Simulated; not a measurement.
# CrCl3: parallel and opposed starts, part 2 of 2

Wanted: the moments of CrCl3 and the energy of each order that was tried.

Plane-wave spin-polarised DFT; first run at PBEsol with U = 3.5 eV on Cr d; each input names its own settings.

So far, largest site moment (μB): step 2 (run 1 (ferro ++)) 2.82; step 3 (order 2, typed as antiferro +−) 2.79; step 4 (run 3 (antiferro q=(0,1/2,1/2) +−−+)) 2.81.

## 5. Start 4: antiferro q=(1/2,1/2,1/2) +−+−

Level of this step: PBEsol with U = 3.5 eV on Cr d; plane-wave spin-polarised DFT, collinear, default PAW files, self-consistent single point.

A self-consistent run from these starting moments shows which magnetic state they lead to.

The shells start from the occupation matrices of the lowest run so far, in the hope that the orders share one orbital state.

The cell is doubled to 16 atoms to hold this order.

This run holds the same structure in another cell (a 6.894 → 13.788 Å, b 13.788 → 12.416 Å, α 25.8 → 27.9°, β 46.3 → 25.8°, γ 51.6 → 25.8°).

File input.yaml:

```yaml
crystal:
  lattice:
    - [5.9961100616, 3.4618557582, 11.923472787]
    - [0.0, 3.4618557582, 11.923472787]
    - [2.9980550308, -1.7309278791, 11.923472787]
  atoms:
    - { symbol: Cr, position: [0.833265295, 0.33346941, 0.33346941], spin: 3.0 }
    - { symbol: Cr, position: [0.333265295, 0.33346941, 0.33346941], spin: -3.0 }
    - { symbol: Cr, position: [0.666734705, 0.66653059, 0.66653059], spin: 3.0 }
    - { symbol: Cr, position: [0.166734705, 0.66653059, 0.66653059], spin: -3.0 }
    - { symbol: Cl, position: [0.1069814, 0.07437532, 0.43065408] }
    - { symbol: Cl, position: [0.6069814, 0.07437532, 0.43065408] }
    - { symbol: Cl, position: [0.03763548, 0.56934592, 0.2810078] }
    - { symbol: Cl, position: [0.53763548, 0.56934592, 0.2810078] }
    - { symbol: Cl, position: [0.46236452, 0.43065408, 0.7189922] }
    - { symbol: Cl, position: [0.96236452, 0.43065408, 0.7189922] }
    - { symbol: Cl, position: [0.68135672, 0.2810078, 0.92562468] }
    - { symbol: Cl, position: [0.18135672, 0.2810078, 0.92562468] }
    - { symbol: Cl, position: [0.3930186, 0.92562468, 0.56934592] }
    - { symbol: Cl, position: [0.8930186, 0.92562468, 0.56934592] }
    - { symbol: Cl, position: [0.81864328, 0.7189922, 0.07437532] }
    - { symbol: Cl, position: [0.31864328, 0.7189922, 0.07437532] }
magnetization:
  spin_polarized: true
kpoints:
  mp_grid: { grid: [3, 6, 6] }
hamiltonian:
  xc: pbesol
  hubbard:
    occupation_matrices:
      a0_more:
        matrix:
          - [0.9876, 0.0, 0.0, 0.0, 0.0]
          - [0.0, 0.6132, 0.0, 0.2643, -0.0004]
          - [0.0, 0.0, 0.6132, -0.0004, -0.2643]
          - [0.0, 0.2643, -0.0004, 0.8028, 0.0]
          - [0.0, -0.0004, -0.2643, 0.0, 0.8028]
      a0_less:
        matrix:
          - [0.0663, 0.0, 0.0, 0.0, 0.0]
          - [0.0, 0.1813, 0.0, -0.0781, 0.0001]
          - [0.0, 0.0, 0.1813, 0.0001, 0.0781]
          - [0.0, -0.0781, 0.0001, 0.1285, 0.0]
          - [0.0, 0.0001, 0.0781, 0.0, 0.1285]
      a1_more:
        matrix:
          - [0.9876, 0.0, 0.0, 0.0, 0.0]
          - [0.0, 0.6132, 0.0, 0.2643, -0.0004]
          - [0.0, 0.0, 0.6132, -0.0004, -0.2643]
          - [0.0, 0.2643, -0.0004, 0.8028, 0.0]
          - [0.0, -0.0004, -0.2643, 0.0, 0.8028]
      a1_less:
        matrix:
          - [0.0663, 0.0, 0.0, 0.0, 0.0]
          - [0.0, 0.1813, 0.0, -0.0781, 0.0001]
          - [0.0, 0.0, 0.1813, 0.0001, 0.0781]
          - [0.0, -0.0781, 0.0001, 0.1285, 0.0]
          - [0.0, 0.0001, 0.0781, 0.0, 0.1285]
    sites:
      - { site: 0, l: d, u_eff: 3.5, starting_ns: [{ spin: up, occupation_matrix: a0_more }, { spin: down, occupation_matrix: a0_less }] }
      - { site: 1, l: d, u_eff: 3.5, starting_ns: [{ spin: up, occupation_matrix: a0_less }, { spin: down, occupation_matrix: a0_more }] }
      - { site: 2, l: d, u_eff: 3.5, starting_ns: [{ spin: up, occupation_matrix: a1_more }, { spin: down, occupation_matrix: a1_less }] }
      - { site: 3, l: d, u_eff: 3.5, starting_ns: [{ spin: up, occupation_matrix: a1_less }, { spin: down, occupation_matrix: a1_more }] }
    projectors: ortho-atomic
scf:
  occupations: { method: fermi_dirac, width: 0.1 }
  lower_state_search: "off"
checkpoint:
  write: ground.run
  compress: false
  write_wavefunctions: false
  write_every: 100000
```

The run is started by

```sh
$ dft run input.yaml --threads 8 --pin off --max-ram 15360MiB --backend cpu --events-out ev --progress --plain --runs-dir out
```

Numbers of over 12 decimals in the logs are rounded to 6 here.

The program printed:

```text
[...]
Crystal: 16 atoms, lattice volume = 371.255 Å³
Basis set: ecut = 420 eV, 7203 PW (Γ)
Bands: 92, of which v1, the nominal top of the filled ones, is band 70 counted from 1 (69 counted from 0)
Symmetry: 6 space group operations
[...]
k-points: 20 of 108
[...]
Starting moments: Σ|m| = 12 μB on 4 of 16 sites
[...]
Free energy (F): -26136.027940 eV
[...]
Internal energy: -26136.027906 eV  (E = F + TS)
E sigma→0 (E₀):  -26136.027923 eV
Entropy (-TS):   -0.000034 eV (-0.002 meV/atom)
Fermi energy:    4.032860 eV
[...]
--- Specified on-site occupations, and those of the state reported ---
  electrons in the specified blocks: 18.0220 specified, 18.0231 found
[...]
Occupation matrices written to <dir>
[key lines of the parts left out:]
SCF converged after 15 iterations
Magnetization: 0.0000 μB (70.0000 up, 70.0000 down)
```

Run time: 25 s. Hardware: 8 threads of Arm Neoverse N1, shared host; peak memory 2.8 GiB.

The run ends antiferromagnetic, with moments up to 2.79 μB, 5.92 meV an atom above the first run in free energy.

## 6. Run 5 (antiferro q=(0,0,1/2) +−−+)

A self-consistent run from these starting moments shows which magnetic state they lead to.

The shells start from the occupation matrices of the lowest run so far, in the hope that the orders share one orbital state.

This order needs a doubled cell of 16 atoms.

This run holds the same structure in another cell (a 13.788 → 6.894 Å, b 12.416 → 6.894 Å, c 12.416 → 13.788 Å, α 27.9 → 51.6°, β 25.8 → 51.6°, γ 25.8 → 51.6°).

File input.yaml:

```yaml
crystal:
  lattice:
    - [2.9980550308, 1.7309278791, 5.9617363935]
    - [-2.9980550308, 1.7309278791, 5.9617363935]
    - [0.0, -6.9237115164, 11.923472787]
  atoms:
    - { symbol: Cr, position: [0.33346941, 0.33346941, 0.166734705], spin: 3.0 }
    - { symbol: Cr, position: [0.33346941, 0.33346941, 0.666734705], spin: -3.0 }
    - { symbol: Cr, position: [0.66653059, 0.66653059, 0.333265295], spin: -3.0 }
    - { symbol: Cr, position: [0.66653059, 0.66653059, 0.833265295], spin: 3.0 }
    - { symbol: Cl, position: [0.7189922, 0.07437532, 0.21532704] }
    - { symbol: Cl, position: [0.7189922, 0.07437532, 0.71532704] }
    - { symbol: Cl, position: [0.92562468, 0.56934592, 0.1405039] }
    - { symbol: Cl, position: [0.92562468, 0.56934592, 0.6405039] }
    - { symbol: Cl, position: [0.07437532, 0.43065408, 0.3594961] }
    - { symbol: Cl, position: [0.07437532, 0.43065408, 0.8594961] }
    - { symbol: Cl, position: [0.56934592, 0.2810078, 0.46281234] }
    - { symbol: Cl, position: [0.56934592, 0.2810078, 0.96281234] }
    - { symbol: Cl, position: [0.2810078, 0.92562468, 0.28467296] }
    - { symbol: Cl, position: [0.2810078, 0.92562468, 0.78467296] }
    - { symbol: Cl, position: [0.43065408, 0.7189922, 0.03718766] }
    - { symbol: Cl, position: [0.43065408, 0.7189922, 0.53718766] }
magnetization:
  spin_polarized: true
kpoints:
  mp_grid: { grid: [6, 6, 3] }
hamiltonian:
  xc: pbesol
  hubbard:
    occupation_matrices:
      a0_more:
        matrix:
          - [0.9876, 0.0, 0.0, 0.0, 0.0]
          - [0.0, 0.6132, 0.0, 0.2643, -0.0004]
          - [0.0, 0.0, 0.6132, -0.0004, -0.2643]
          - [0.0, 0.2643, -0.0004, 0.8028, 0.0]
          - [0.0, -0.0004, -0.2643, 0.0, 0.8028]
      a0_less:
        matrix:
          - [0.0663, 0.0, 0.0, 0.0, 0.0]
          - [0.0, 0.1813, 0.0, -0.0781, 0.0001]
          - [0.0, 0.0, 0.1813, 0.0001, 0.0781]
          - [0.0, -0.0781, 0.0001, 0.1285, 0.0]
          - [0.0, 0.0001, 0.0781, 0.0, 0.1285]
      a1_more:
        matrix:
          - [0.9876, 0.0, 0.0, 0.0, 0.0]
          - [0.0, 0.6132, 0.0, 0.2643, -0.0004]
          - [0.0, 0.0, 0.6132, -0.0004, -0.2643]
          - [0.0, 0.2643, -0.0004, 0.8028, 0.0]
          - [0.0, -0.0004, -0.2643, 0.0, 0.8028]
      a1_less:
        matrix:
          - [0.0663, 0.0, 0.0, 0.0, 0.0]
          - [0.0, 0.1813, 0.0, -0.0781, 0.0001]
          - [0.0, 0.0, 0.1813, 0.0001, 0.0781]
          - [0.0, -0.0781, 0.0001, 0.1285, 0.0]
          - [0.0, 0.0001, 0.0781, 0.0, 0.1285]
    sites:
      - { site: 0, l: d, u_eff: 3.5, starting_ns: [{ spin: up, occupation_matrix: a0_more }, { spin: down, occupation_matrix: a0_less }] }
      - { site: 1, l: d, u_eff: 3.5, starting_ns: [{ spin: up, occupation_matrix: a0_less }, { spin: down, occupation_matrix: a0_more }] }
      - { site: 2, l: d, u_eff: 3.5, starting_ns: [{ spin: up, occupation_matrix: a1_less }, { spin: down, occupation_matrix: a1_more }] }
      - { site: 3, l: d, u_eff: 3.5, starting_ns: [{ spin: up, occupation_matrix: a1_more }, { spin: down, occupation_matrix: a1_less }] }
    projectors: ortho-atomic
scf:
  occupations: { method: fermi_dirac, width: 0.1 }
  lower_state_search: "off"
checkpoint:
  write: ground.run
  compress: false
  write_wavefunctions: false
  write_every: 100000
```

The program printed:

```text
[...]
Crystal: 16 atoms, lattice volume = 371.255 Å³
Basis set: ecut = 420 eV, 7251 PW (Γ)
Bands: 92, of which v1, the nominal top of the filled ones, is band 70 counted from 1 (69 counted from 0)
Symmetry: 2 space group operations
[...]
k-points: 56 of 108
[...]
Starting moments: Σ|m| = 12 μB on 4 of 16 sites
[...]
Free energy (F): -26136.051198 eV
[...]
Internal energy: -26136.051160 eV  (E = F + TS)
E sigma→0 (E₀):  -26136.051179 eV
Entropy (-TS):   -0.000039 eV (-0.002 meV/atom)
Fermi energy:    4.042479 eV
[...]
--- Specified on-site occupations, and those of the state reported ---
  electrons in the specified blocks: 18.0220 specified, 18.0204 found
[...]
Occupation matrices written to <dir>
[key lines of the parts left out:]
SCF converged after 15 iterations
Magnetization: 0.0000 μB (70.0000 up, 70.0000 down)
```

Elapsed: 46 s, on 8 threads; peak memory 3.9 GiB; 6 min of CPU time.

The run ends antiferromagnetic, with moments up to 2.80 μB, 4.47 meV an atom above the first run in free energy.

## 7. Run 6 (antiferro q=(0,0,1/2) +−+−)

The shells start from the occupation matrices of the lowest run so far, in the hope that the orders share one orbital state.

This order needs a doubled cell of 16 atoms.

input.yaml: that of step 6 with these lines changed.

```diff
@@ -8,4 +8,4 @@
     - { symbol: Cr, position: [0.33346941, 0.33346941, 0.666734705], spin: -3.0 }
-    - { symbol: Cr, position: [0.66653059, 0.66653059, 0.333265295], spin: -3.0 }
-    - { symbol: Cr, position: [0.66653059, 0.66653059, 0.833265295], spin: 3.0 }
+    - { symbol: Cr, position: [0.66653059, 0.66653059, 0.333265295], spin: 3.0 }
+    - { symbol: Cr, position: [0.66653059, 0.66653059, 0.833265295], spin: -3.0 }
     - { symbol: Cl, position: [0.7189922, 0.07437532, 0.21532704] }
@@ -61,4 +61,4 @@
       - { site: 1, l: d, u_eff: 3.5, starting_ns: [{ spin: up, occupation_matrix: a0_less }, { spin: down, occupation_matrix: a0_more }] }
-      - { site: 2, l: d, u_eff: 3.5, starting_ns: [{ spin: up, occupation_matrix: a1_less }, { spin: down, occupation_matrix: a1_more }] }
-      - { site: 3, l: d, u_eff: 3.5, starting_ns: [{ spin: up, occupation_matrix: a1_more }, { spin: down, occupation_matrix: a1_less }] }
+      - { site: 2, l: d, u_eff: 3.5, starting_ns: [{ spin: up, occupation_matrix: a1_more }, { spin: down, occupation_matrix: a1_less }] }
+      - { site: 3, l: d, u_eff: 3.5, starting_ns: [{ spin: up, occupation_matrix: a1_less }, { spin: down, occupation_matrix: a1_more }] }
     projectors: ortho-atomic
```

The program printed:

```text
[...]
Crystal: 16 atoms, lattice volume = 371.255 Å³
Basis set: ecut = 420 eV, 7251 PW (Γ)
Bands: 92, of which v1, the nominal top of the filled ones, is band 70 counted from 1 (69 counted from 0)
Symmetry: 2 space group operations
[...]
k-points: 56 of 108
[...]
Starting moments: Σ|m| = 12 μB on 4 of 16 sites
[...]
Free energy (F): -26136.084056 eV
[...]
Internal energy: -26136.084021 eV  (E = F + TS)
E sigma→0 (E₀):  -26136.084039 eV
Entropy (-TS):   -0.000034 eV (-0.002 meV/atom)
Fermi energy:    4.041761 eV
[...]
--- Specified on-site occupations, and those of the state reported ---
  electrons in the specified blocks: 18.0220 specified, 18.0202 found
[...]
Occupation matrices written to <dir>
[key lines of the parts left out:]
SCF converged after 15 iterations
Magnetization: 0.0000 μB (70.0000 up, 70.0000 down)
```

It took 48 s on 8 threads; peak memory 3.9 GiB; 6.3 min of CPU time.

The run ends antiferromagnetic, with moments up to 2.81 μB, 2.41 meV an atom above the first run in free energy.

## 8. The states side by side

Lowest of the starts tried; no proof of the ground state. Ranking, by row:

| typed order | final state | order kept | energy over the lowest (meV an atom) | energy (meV a magnetic atom) | largest moment (μB) | net moment (μB a cell) | atoms |
| --- | --- | --- | --- | --- | --- | --- | --- |
| ferro ++ | ferromagnetic | yes | 0 | 0 | 2.822 | 6 | 8 |
| antiferro q=(0,0,1/2) +-+- | antiferromagnetic | yes | 2.414 | 9.654 | 2.808 | 0 | 16 |
| antiferro q=(0,1/2,1/2) +--+ | antiferromagnetic | yes | 2.441 | 9.763 | 2.807 | 0 | 16 |
| antiferro q=(0,0,1/2) +--+ | antiferromagnetic | yes | 4.467 | 17.87 | 2.797 | 0 | 16 |
| antiferro +- | antiferromagnetic | yes | 5.874 | 23.5 | 2.788 | 0 | 8 |
| antiferro q=(1/2,1/2,1/2) +-+- | antiferromagnetic | yes | 5.921 | 23.68 | 2.788 | 0 | 16 |

## 9. Do the couplings give these energies?

Couplings from a run on the lowest state (constrained moments), the nearest shells, then any above a tenth of the largest J:

```
 pair  distance (Å)  mean J (meV)  range within the shell (meV)
Cr–Cr          3.46          4.56                             0
Cr–Cr          5.96        0.0192                             0
Cr–Cr          6.00         0.200                             0
Cr–Cr          6.89        0.0407                        0.0060
Cr–Cr          6.92       -0.0544                             0
Cr–Cr          8.45      -0.00395                        0.0083
Cr–Cr          9.14        2.2e-4                             0
Cr–Cr          9.16      -0.00192                             0
```

With E = −Σ J e·e over ordered pairs, summed pair by pair out to 11.93 Å, the orders cost (meV a magnetic atom):

```csv
typed order,self-consistent,from the couplings
ferro ++,0.0,0.0
"antiferro q=(0,0,1/2) +-+-",9.7,10.7
"antiferro q=(0,1/2,1/2) +--+",9.8,10.8
"antiferro q=(0,0,1/2) +--+",17.9,20.1
antiferro +-,23.5,27.3
"antiferro q=(1/2,1/2,1/2) +-+-",23.7,27.5
```

## 10. What came out

```yaml
lowest_state_found: ferromagnetic (typed ferro ++)
largest_site_moment_in_that_state: 2.82 μB
net_moment_a_cell_in_that_state: 6 μB
next_state: antiferromagnetic, 9.65 meV a magnetic atom higher
```

What this shows: Of the runs that finished, the ferromagnetic state from the start «ferro ++» lies lowest, with moments up to 2.82 μB, 9.7 meV a magnetic atom below the next, an antiferromagnetic state. The moments on Cr change by no more than 2 % between the orders, so they keep their size. The couplings rank the orders as the self-consistent runs do; the largest miss is 3.78 meV, on an order at 23.7 meV.

To bear in mind: Only 6 distinct collinear end states were compared; further patterns, canted and longer-period orders are not in the ranking. The cell is a computed entry of a database, at its computed volume; whether it is the phase that this substance takes at low temperature was not checked, so the results belong to this structure alone.

[Logs and program files are shortened in this print: banners, set-up blocks, solver, clock and traceback lines can be left out without a mark of their own.]

[Logs are printed without paths, hosts, clocks, repeated set-up lines and the standing remarks that a program may print on its own settings, such as how far it seeks lower states.]

[Hosts, paths, dates, database ids (printed as entryN), source tags and the programs' standing remarks are cut or masked in the printed files.]

[Where a cell is said to come from a database of computed structures, the database is the Materials Project.]
